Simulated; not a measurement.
**Magnetic state of GdCuSb2 from several starts**

Wanted: the moments of GdCuSb2 and the energy of each order that was tried.

Main program and level: unnamed code; PBEsol with U = 6 eV on Gd f; plane-wave spin-polarised DFT, collinear, default PAW files, self-consistent single point.

## (1) Starting point

Symmetry: P4/nmm, No. 129, tetragonal system. The conventional cell has a = 4.304 Å, b = 4.304 Å, c = 9.998 Å, α = 90.00°, β = 90.00°, γ = 90.00°. Nearest to Gd lie 8 Sb at 3.20 to 3.28 Å and 4 Cu at 3.32 Å. Cu has 4 Sb at 2.65 Å and 4 Cu at 3.04 Å and 4 Gd at 3.32 Å nearest. Nearest to Sb lie 4 Cu at 2.65 Å and 4 Gd at 3.20 Å. Sb has 4 Sb at 3.04 Å and 4 Gd at 3.28 Å nearest. Farther neighbours are not listed.

As a file:

```cif
data_structure
_symmetry_space_group_name_H-M 'P 1'
_symmetry_Int_Tables_number 1
_cell_length_a 4.3035
_cell_length_b 4.3035
_cell_length_c 9.9983
_cell_angle_alpha 90.000
_cell_angle_beta 90.000
_cell_angle_gamma 90.000
_cell_volume 185.17
loop_
_atom_site_label
_atom_site_type_symbol
_atom_site_fract_x
_atom_site_fract_y
_atom_site_fract_z
_atom_site_occupancy
Gd1 Gd 0.00000 0.50000 0.75268 1
Gd2 Gd 0.50000 0.00000 0.24732 1
Cu3 Cu 0.00000 0.00000 0.50000 1
Cu4 Cu 0.50000 0.50000 0.50000 1
Sb5 Sb 0.00000 0.50000 0.34541 1
Sb6 Sb 0.50000 0.00000 0.65459 1
Sb7 Sb 0.00000 0.00000 0.00000 1
Sb8 Sb 0.50000 0.50000 0.00000 1
```

## (2) Order 1, typed as ferro ++

The first start has every moment pointing the same way.

Contents of input.yaml:

```yaml
crystal:
  lattice:
    - [4.30352829, 0.0, 0.0]
    - [0.0, 4.30352829, 0.0]
    - [0.0, 0.0, 9.99834634]
  atoms:
    - { symbol: Gd, position: [0.0, 0.5, 0.75267726], spin: 7.0 }
    - { symbol: Gd, position: [0.5, 0.0, 0.24732274], spin: 7.0 }
    - { symbol: Cu, position: [0.0, 0.0, 0.5] }
    - { symbol: Cu, position: [0.5, 0.5, 0.5] }
    - { symbol: Sb, position: [0.0, 0.5, 0.34540895] }
    - { symbol: Sb, position: [0.5, 0.0, 0.65459105] }
    - { symbol: Sb, position: [0.0, 0.0, 0.0] }
    - { symbol: Sb, position: [0.5, 0.5, 0.0] }
magnetization:
  spin_polarized: true
kpoints:
  mp_grid: { grid: [10, 10, 6] }
hamiltonian:
  xc: pbesol
  hubbard:
    sites: [{ species: Gd, l: f, u_eff: 6.0 }]
    projectors: ortho-atomic
scf:
  occupations: { method: fermi_dirac, width: 0.15 }
checkpoint:
  write: ground.run
  compress: false
  write_wavefunctions: false
  write_every: 100000
```

Launch:

```console
dft run input.yaml --threads 4 --pin off --max-ram 8192MiB --backend cpu --events-out ev --progress --plain --runs-dir out
```

Numbers of over 12 decimals in the logs are rounded to 6 here.

What it wrote:

```text
band count auto-derived: 91 (N_el = 134.0; filled up to band 67; 89 by the electrons, moments and atoms)
Engine: dft, aarch64-unknown-linux-gnu
Pseudopotentials: kind: paw
Pseudopotential: Gd, paw, valence charge 18, recommended cutoff 420 eV (normal), Gd.paw
Pseudopotential: Cu, paw, valence charge 19, recommended cutoff 420 eV (normal), Cu.paw
Pseudopotential: Sb, paw, valence charge 15, recommended cutoff 420 eV (normal), Sb.paw
Functional definition: PBEsol
  exchange = pbesol_x
  correlation = pbesol_c
Crystal: 8 atoms, lattice volume = 185.173 Å³
Basis set: ecut = 420 eV, 3625 PW (Γ)
Bands: 91, of which v1, the nominal top of the filled ones, is band 67 counted from 1 (66 counted from 0)
Symmetry: 16 space group operations
Space group: P4/nmm (ITA 129), of the structure as read, at distance tolerance 5.7e-5 Å
Magnetic group: BNS 129.411 (UNI 1071), of the structure as read, at distance tolerance 5.7e-5 Å
k-points: 84 of 600
Non-local potential: Gd, projectors of the file, l = 0: 3, l = 1: 2, l = 2: 2, l = 3: 3
Non-local potential: Cu, projectors of the file, l = 0: 3, l = 1: 2, l = 2: 3, l = 3: 1
Non-local potential: Sb, projectors of the file, l = 0: 2, l = 1: 2, l = 2: 2, l = 3: 2
PAW form: soft (Blöchl's): semilocal exchange-correlation on the pseudo side does not see the compensation charge
PAW frozen core: Gd, regenerated for the run's functional, and the local potential with it (the file was generated under x = pbe(κ = 0.804, μ = 0.219515), c = pbe(β = 0.066725))
PAW frozen core: Cu, regenerated for the run's functional, and the local potential with it (the file was generated under x = pbe(κ = 0.804, μ = 0.219515), c = pbe(β = 0.066725))
PAW frozen core: Sb, regenerated for the run's functional, and the local potential with it (the file was generated under x = pbe(κ = 0.804, μ = 0.219515), c = pbe(β = 0.066725))
PAW one-centre angular grid: Gd, 590 points (default); XC on 64 Gauss nodes
PAW one-centre angular grid: Cu, 590 points (default); XC on 64 Gauss nodes
PAW one-centre angular grid: Sb, 590 points (default); XC on 64 Gauss nodes
Initial density: superposition of atomic densities (chi_scale 0.1, normalization cell, long waves kept (reshape's long-wave potential 0.20 eV rms))
Starting moments: Σ|m| = 14 μB on 2 of 8 sites
Initial wavefunctions: pseudopotential atomic-orbital guess
Functional: x = pbesol(κ = 0.804, μ = 0.123457), c = pbesol(β = 0.046)
SCF iter   1: F=—  HF=-57296.171276 eV  |F-HF|=—  |Δ(HF+E_count)|=         —  Δρ=3.35e-1 (↑3.35e-1 ↓3.26e-1)  dr2=1.01e3  dr2_m=3.09e-1  M=15.112 μB ∫|m|=15.516 μB  β_m=0.30  ethr=3.10e-3  ⟨swp⟩=6.3  Hψ=56045  notcnv=0
Mixer restart at iter 1: flushing history
preconditioner: auto → Kerker (q_TF=auto, 2.585 Å⁻¹)  [metal: Δε(μ)=0.003 eV  Ē_g=7.266 eV  σ=0.150 eV  W_gap=0.00  n_scr=56 (ndim 8)  ℏωp=21.5 eV  f_vac=0.000  D(μ)=15.39/eV (n_scr^D=192)]
spin=Collinear: Kerker preconditioning applied to the charge; magnetization (m = ρ↑ − ρ↓) channel mixes plain (no charge-response kernel on spin).
SCF iter   2: F=—  HF=-57312.824458 eV  |F-HF|=—  |Δ(HF+E_count)|=    1.67e1  Δρ=1.55e-1 (↑1.55e-1 ↓1.55e-1)  dr2=9.28e1  dr2_m=3.38e-1  M=13.976 μB ∫|m|=14.352 μB  β_m=0.25  ethr=3.10e-3  ⟨swp⟩=4.5  Hψ=44391  notcnv=0
SCF iter   3: F=—  HF=-57276.606709 eV  |F-HF|=—  |Δ(HF+E_count)|=    3.62e1  Δρ=8.65e-2 (↑8.55e-2 ↓8.65e-2)  dr2=3.00e1  dr2_m=2.95e-1  M=13.984 μB ∫|m|=14.397 μB  β_m=0.54  ethr=3.10e-3  ⟨swp⟩=3.1  Hψ=40791  notcnv=0  defer=365
SCF iter   4: F=—  HF=-57270.099641 eV  |F-HF|=—  |Δ(HF+E_count)|=    6.51e0  Δρ=1.57e-2 (↑7.92e-3 ↓1.57e-2)  dr2=5.27e-1  dr2_m=1.38e-1  M=14.045 μB ∫|m|=14.538 μB  β_m=0.77  ethr=3.10e-3  ⟨swp⟩=3.2  Hψ=39354  notcnv=0  defer=329
SCF iter   5: F=—  HF=-57271.527960 eV  |F-HF|=—  |Δ(HF+E_count)|=    1.43e0  Δρ=2.61e-2 (↑2.61e-2 ↓2.51e-2)  dr2=3.39e0  dr2_m=6.36e-3  M=14.083 μB ∫|m|=14.587 μB  β_m=0.69  ethr=3.93e-4  ⟨swp⟩=2.8  Hψ=33547  notcnv=0  defer=278  recentre
SCF iter   6: F=—  HF=-57270.935700 eV  |F-HF|=—  |Δ(HF+E_count)|=   5.92e-1  Δρ=9.23e-3 (↑9.23e-3 ↓8.49e-3)  dr2=5.35e-1  dr2_m=5.40e-3  M=14.079 μB ∫|m|=14.588 μB  β_m=0.61  ethr=3.93e-4  ⟨swp⟩=2.5  Hψ=33607  notcnv=0  defer=275
SCF iter   7: F=—  HF=-57270.887646 eV  |F-HF|=—  |Δ(HF+E_count)|=   4.81e-2  Δρ=4.89e-3 (↑4.89e-3 ↓4.77e-3)  dr2=1.84e-1  dr2_m=1.30e-5  M=14.083 μB ∫|m|=14.600 μB  β_m=0.80  ethr=3.93e-4  ⟨swp⟩=1.6  Hψ=17366  notcnv=0  defer=275
SCF iter   8: F=—  HF=-57270.860879 eV  |F-HF|=—  |Δ(HF+E_count)|=   2.68e-2  Δρ=1.44e-3 (↑1.44e-3 ↓1.29e-3)  dr2=7.06e-3  dr2_m=8.09e-5  M=14.086 μB ∫|m|=14.614 μB  β_m=0.90  ethr=1.37e-4  ⟨swp⟩=2.1  Hψ=21171  notcnv=0  defer=265
SCF iter   9: F=—  HF=-57270.859883 eV  |F-HF|=—  |Δ(HF+E_count)|=   9.96e-4  Δρ=4.05e-4 (↑4.05e-4 ↓3.78e-4)  dr2=6.98e-4  dr2_m=6.53e-7  M=14.086 μB ∫|m|=14.615 μB  β_m=0.95  ethr=5.27e-6  ⟨swp⟩=2.0  Hψ=18629  notcnv=0  defer=259
SCF iter  10: F=—  HF=-57270.859766 eV  |F-HF|=—  |Δ(HF+E_count)|=   1.17e-4  Δρ=2.36e-4 (↑2.36e-4 ↓2.19e-4)  dr2=4.03e-4  dr2_m=2.02e-7  M=14.086 μB ∫|m|=14.616 μB  β_m=0.98  ethr=5.21e-7  ⟨swp⟩=2.0  Hψ=26205  notcnv=0  defer=259
SCF iter  11: F=—  HF=-57270.859737 eV  |F-HF|=—  |Δ(HF+E_count)|=   2.95e-5  Δρ=1.19e-4 (↑1.19e-4 ↓1.13e-4)  dr2=1.07e-4  dr2_m=6.23e-8  M=14.086 μB ∫|m|=14.616 μB  β_m=0.86  ethr=3.01e-7  ⟨swp⟩=1.0  Hψ=15288  notcnv=0  defer=259
SCF iter  12: F=—  HF=-57270.859724 eV  |F-HF|=—  |Δ(HF+E_count)|=   1.26e-5  Δρ=9.44e-6 (↑8.32e-6 ↓9.44e-6)  dr2=3.67e-6  dr2_m=6.77e-9  M=14.086 μB ∫|m|=14.616 μB  β_m=0.91  ethr=7.98e-8  ⟨swp⟩=2.0  Hψ=16649  notcnv=0  defer=259
SCF iter  13: F=—  HF=-57270.859724 eV  |F-HF|=—  |Δ(HF+E_count)|=   3.95e-7  Δρ=3.64e-6 (↑2.78e-6 ↓3.64e-6)  dr2=3.40e-7  dr2_m=2.71e-9  M=14.086 μB ∫|m|=14.616 μB  β_m=0.94  ethr=2.74e-9  ⟨swp⟩=2.0  Hψ=16298  notcnv=0  defer=259
SCF iter  14: F=-57270.859724 eV  HF=-57270.859724 eV  |F-HF|=3.37e-8  |Δ(HF+E_count)|=   6.91e-8  Δρ=2.01e-6 (↑2.01e-6 ↓1.69e-6)  dr2=4.51e-8  dr2_m=1.26e-10  M=14.086 μB ∫|m|=14.616 μB  ethr=7.46e-11  ⟨swp⟩=9.6  Hψ=54943  notcnv=0
SCF 1 converged in 14 iterations: F = -57270.859724 eV  dr2 = 4.51e-8
  greatest PAW one-centre occupation: 1.000 electrons in one spin orbital (limit 2), on the Cu atom at site 3 (counted from 0), in its partial waves of l = 0
SCF converged after 14 iterations
Magnetization: 14.0857 μB (74.0429 up, 59.9571 down)
Absolute magnetization: 14.6181 μB (∫|ρ↑−ρ↓|, with the PAW one-centre terms)
Spin contamination: 0.1609 ħ² per cell (⟨S²⟩ above its minimum at these occupations)
Per-site moments (μB) at R_I (Å): [(7.088496, 1.318836), (7.088496, 1.318836), (-0.022540, 1.092863), (-0.022540, 1.092863), (-0.032301, 1.092863), (-0.032301, 1.092863), (-0.034764, 1.255260), (-0.034764, 1.255260)]
Free energy (F): -57270.859724 eV
Harris-Foulkes:  -57270.859724 eV  (|F-HF|=3.37e-8)
Internal energy: -57270.698346 eV  (E = F + TS)
E sigma→0 (E₀):  -57270.779035 eV
Entropy (-TS):   -0.161377 eV (-20.172 meV/atom)
Fermi energy:    13.297270 eV
--- Per-component energies (eV) ---
  E_band       = -1415.789546
  E_kinetic    = 2245.192113
  E_local      = -22107.535830  (includes V_loc(G=0)·N_el)
  E_nonlocal   = 2827.713704
  E_hartree    = 9946.768291
  E_xc         = -1195.287865
  E_vxc        = -1127.548894  (∫ρ·V_xc dr)
  E_hubbard    = 0.215683  (on-site DFT+U / exact-exchange correction)
  E_vhub       = -41.705762  (the Hubbard potential's part of the band-sum identity)
  E_paw        = -33954.150005  (= ΣΔE_a)
  E_vpaw       = -3105.415119  (= ΣTr[D̂ρ^β])
  E_aug_tail   = 0.000493  (compensation charges beyond the density's cutoff)
  E_ewald      = -15036.677104
  E_core_change = 3.062174  (= ΣΔE_core)
  E_smearing   = -0.161377  (= −TS)
  E_closure    = 0.000000  (closes the sum)
  Σ components = -57270.859724   (vs F -57270.859724, Δ=0.00e0)
Occupation matrices written to <dir>
```

Wall time 70 s (4 threads of Arm Neoverse V2, shared host); peak memory 2.5 GiB; 4.4 min of CPU time.

Site moment by atom:

| atom | site moment (μB) |
| --- | --- |
| Gd1 | 7.09 |
| Gd2 | 7.09 |
| Cu3 | -0.02 |
| Cu4 | -0.02 |
| Sb5 | -0.03 |
| Sb6 | -0.03 |
| Sb7 | -0.03 |
| Sb8 | -0.03 |

The run ends ferromagnetic, with moments up to 7.09 μB.

## (3) Order 2, typed as antiferro q=(1/2,1/2,0) +−+−

Wavevectors q are in fractions of the reciprocal vectors of the first cell as typed.

Now an order with opposed moments, at the same cutoff and smearing.

The cell is doubled to 16 atoms to hold this order.

input.yaml, the sections that differ from step 2:

```yaml
crystal:
  lattice:
    - [8.60705658, 0.0, 0.0]
    - [4.30352829, 4.30352829, 0.0]
    - [0.0, 0.0, 9.99834634]
  atoms:
    - { symbol: Gd, position: [0.75, 0.5, 0.75267726], spin: 7.0 }
    - { symbol: Gd, position: [0.25, 0.5, 0.75267726], spin: -7.0 }
    - { symbol: Gd, position: [0.25, 0.0, 0.24732274], spin: 7.0 }
    - { symbol: Gd, position: [0.75, 0.0, 0.24732274], spin: -7.0 }
    - { symbol: Cu, position: [0.0, 0.0, 0.5] }
    - { symbol: Cu, position: [0.5, 0.0, 0.5] }
    - { symbol: Cu, position: [0.0, 0.5, 0.5] }
    - { symbol: Cu, position: [0.5, 0.5, 0.5] }
    - { symbol: Sb, position: [0.75, 0.5, 0.34540895] }
    - { symbol: Sb, position: [0.25, 0.5, 0.34540895] }
    - { symbol: Sb, position: [0.25, 0.0, 0.65459105] }
    - { symbol: Sb, position: [0.75, 0.0, 0.65459105] }
    - { symbol: Sb, position: [0.0, 0.0, 0.0] }
    - { symbol: Sb, position: [0.5, 0.0, 0.0] }
    - { symbol: Sb, position: [0.0, 0.5, 0.0] }
    - { symbol: Sb, position: [0.5, 0.5, 0.0] }
kpoints:
  mp_grid: { grid: [5, 10, 6] }
# magnetization, hamiltonian, scf, checkpoint: as in step 2
```

What it wrote:

```text
band count auto-derived: 181 (N_el = 268.0; filled up to band 134; 178 by the electrons, moments and atoms)
Engine: dft, aarch64-unknown-linux-gnu
Pseudopotentials: kind: paw
Pseudopotential: Gd, paw, valence charge 18, recommended cutoff 420 eV (normal), Gd.paw
Pseudopotential: Cu, paw, valence charge 19, recommended cutoff 420 eV (normal), Cu.paw
Pseudopotential: Sb, paw, valence charge 15, recommended cutoff 420 eV (normal), Sb.paw
Functional definition: PBEsol
  exchange = pbesol_x
  correlation = pbesol_c
Crystal: 16 atoms, lattice volume = 370.346 Å³
Basis set: ecut = 420 eV, 7293 PW (Γ)
Bands: 181, of which v1, the nominal top of the filled ones, is band 134 counted from 1 (133 counted from 0)
Symmetry: 8 space group operations
Space group: Pmma (ITA 51), of the structure as read, at distance tolerance 7.2e-5 Å
Magnetic group: BNS 51.303 (UNI 401), of the structure as read, at distance tolerance 7.2e-5 Å
k-points: 72 of 300
Non-local potential: Gd, projectors of the file, l = 0: 3, l = 1: 2, l = 2: 2, l = 3: 3
Non-local potential: Cu, projectors of the file, l = 0: 3, l = 1: 2, l = 2: 3, l = 3: 1
Non-local potential: Sb, projectors of the file, l = 0: 2, l = 1: 2, l = 2: 2, l = 3: 2
PAW form: soft (Blöchl's): semilocal exchange-correlation on the pseudo side does not see the compensation charge
PAW frozen core: Gd, regenerated for the run's functional, and the local potential with it (the file was generated under x = pbe(κ = 0.804, μ = 0.219515), c = pbe(β = 0.066725))
PAW frozen core: Cu, regenerated for the run's functional, and the local potential with it (the file was generated under x = pbe(κ = 0.804, μ = 0.219515), c = pbe(β = 0.066725))
PAW frozen core: Sb, regenerated for the run's functional, and the local potential with it (the file was generated under x = pbe(κ = 0.804, μ = 0.219515), c = pbe(β = 0.066725))
PAW one-centre angular grid: Gd, 590 points (default); XC on 64 Gauss nodes
PAW one-centre angular grid: Cu, 590 points (default); XC on 64 Gauss nodes
PAW one-centre angular grid: Sb, 590 points (default); XC on 64 Gauss nodes
Initial density: superposition of atomic densities (chi_scale 0.1, normalization cell, long waves kept (reshape's long-wave potential 0.00 eV rms))
Starting magnetic order: antiferromagnet; a translation exchanges its spin sublattices: spin-degenerate at every k-point
Initial wavefunctions: pseudopotential atomic-orbital guess
Functional: x = pbesol(κ = 0.804, μ = 0.123457), c = pbesol(β = 0.046)
SCF iter   1: F=—  HF=-114575.877418 eV  |F-HF|=—  |Δ(HF+E_count)|=         —  Δρ=2.34e-1 (↑2.34e-1 ↓2.34e-1)  dr2=9.52e2  dr2_m=3.08e0  M=0.000 μB ∫|m|=32.708 μB  β_m=0.30  ethr=3.10e-3  ⟨swp⟩=5.9  Hψ=95978  notcnv=0  defer=35
preconditioner: auto → Kerker (q_TF=auto, 2.585 Å⁻¹)  [metal: Δε(μ)=0.001 eV  Ē_g=16.219 eV  σ=0.150 eV  W_gap=0.00  n_scr=108 (ndim 8)  ℏωp=29.1 eV  f_vac=0.000  D(μ)=44.71/eV (n_scr^D=666)]
spin=Collinear: Kerker preconditioning applied to the charge; magnetization (m = ρ↑ − ρ↓) channel mixes plain (no charge-response kernel on spin).
SCF iter   2: F=—  HF=-114586.938727 eV  |F-HF|=—  |Δ(HF+E_count)|=    1.11e1  Δρ=1.18e-1 (↑1.18e-1 ↓1.18e-1)  dr2=1.17e2  dr2_m=5.17e-1  M=-0.001 μB ∫|m|=28.635 μB  β_m=0.25  ethr=3.10e-3  ⟨swp⟩=3.7  Hψ=83268  notcnv=0
SCF iter   3: F=—  HF=-114547.837424 eV  |F-HF|=—  |Δ(HF+E_count)|=    3.91e1  Δρ=5.84e-2 (↑5.84e-2 ↓5.84e-2)  dr2=3.29e1  dr2_m=4.19e-1  M=-0.000 μB ∫|m|=28.716 μB  β_m=0.48  ethr=3.10e-3  ⟨swp⟩=3.1  Hψ=67955  notcnv=0
SCF iter   4: F=—  HF=-114541.538122 eV  |F-HF|=—  |Δ(HF+E_count)|=    6.30e0  Δρ=1.01e-2 (↑1.01e-2 ↓1.01e-2)  dr2=1.82e0  dr2_m=1.89e-1  M=0.000 μB ∫|m|=28.963 μB  β_m=0.74  ethr=3.10e-3  ⟨swp⟩=3.1  Hψ=66951  notcnv=0
SCF iter   5: F=—  HF=-114542.171713 eV  |F-HF|=—  |Δ(HF+E_count)|=   6.34e-1  Δρ=1.42e-2 (↑1.42e-2 ↓1.42e-2)  dr2=2.59e0  dr2_m=8.15e-3  M=-0.000 μB ∫|m|=29.077 μB  β_m=0.68  ethr=6.80e-4  ⟨swp⟩=2.2  Hψ=55612  notcnv=0  defer=2
SCF iter   6: F=—  HF=-114541.797795 eV  |F-HF|=—  |Δ(HF+E_count)|=   3.74e-1  Δρ=6.00e-3 (↑6.00e-3 ↓6.00e-3)  dr2=5.55e-1  dr2_m=1.13e-2  M=-0.000 μB ∫|m|=29.108 μB  β_m=0.61  ethr=6.80e-4  ⟨swp⟩=2.8  Hψ=41763  notcnv=0
```

Run time: 5 min. Hardware: 4 threads; peak memory 5.9 GiB.

Residual by cycle:

cycle, log10 residual and a bar from the least value:
```
        1        3.0 ##############################
        2        2.1 ######################
        3        1.5 ################
        4        0.3 #####
        5        0.4 ######
        6       -0.3
```

The run was cut off at its time limit.

After 6 cycles the residual stands at 0.56.

(Continued in part 2 of 2.)

[Logs and program files are shortened in this print: banners, set-up blocks, solver, clock and traceback lines can be left out without a mark of their own.]

[Logs are printed without paths, hosts, clocks, repeated set-up lines and the standing remarks that a program may print on its own settings, such as how far it seeks lower states.]

[Hosts, paths, dates, database ids (printed as entryN), source tags and the programs' standing remarks are cut or masked in the printed files.]

[Where a cell is said to come from a database of computed structures, the database is the Materials Project.]
